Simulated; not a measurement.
Two G0W0 runs on InSe (layers cut from the bulk crystal).

The cell holds 4 atoms: 2 Se and 2 In. Cell: a = 4.028 Å, b = 4.028 Å, c = 34.000 Å, α = 90.0°, β = 90.0°, γ = 120.0°. It derives from InSe. Vacuum lies along c.

```xyz
4
Lattice="4.0283 0.0000 0.0000 -2.0142 3.4886 0.0000 0.0000 0.0000 34.0000" Properties=species:S:1:pos:R:3
Se    0.0000    2.3257   14.3084
In    2.0142    1.1629   15.6028
In    2.0142    1.1629   18.3972
Se    0.0000    2.3257   19.6916
```

The structure was relaxed with PBE-D3(BJ). The runs that relaxed it are not among those shown. PAW set soft_1, made with PBE.

The first (start PBE, 3×3×1 mesh, 360 empty bands, screening to 48 eV; 1 × NVIDIA H100 80GB HBM3 (shared by 6 runs) with 3 threads of AMD EPYC 7R13 (Zen 3), shared host) gave, on its mesh: starting gap 1.69 eV, G0W0 gap 2.29 eV, mean of 1 + 4πα/V (set by the cell height) 3.06, 28 s.

Question: The second changes mesh from 3×3×1 to 9×9×1. What does it give?

It gave: starting gap 1.63 eV, G0W0 gap 2.87 eV, mean of 1 + 4πα/V (set by the cell height) 2.15, 63 s. The G0W0 gap moves by +0.58 eV, −0.06 eV from the start and +0.64 eV from the correction. Σc changes by +0.06 eV at the valence top and +0.48 eV at the conduction bottom, and Σx − Vxc between them by +0.22 eV.

Limits: not at the basis limit; coarse mesh for a sheet; no spin-orbit coupling.

[Paths, hosts, dates, memory and timing lines, banners, echoed tables and standing remarks are left out of the program output.]

[Logs are printed without paths, hosts, clocks, repeated set-up lines and the standing remarks that a program may print on its own settings, such as how far it seeks lower states.]

[Runs of the session that timed out or met a known fault of the program may be left out.]

[Cells called generated may have been cut or substituted from an entry of the Crystallography Open Database or the Materials Project.]

[Hosts, paths, dates, database ids (printed as entryN), source tags and the programs' standing remarks are cut or masked in the printed files.]
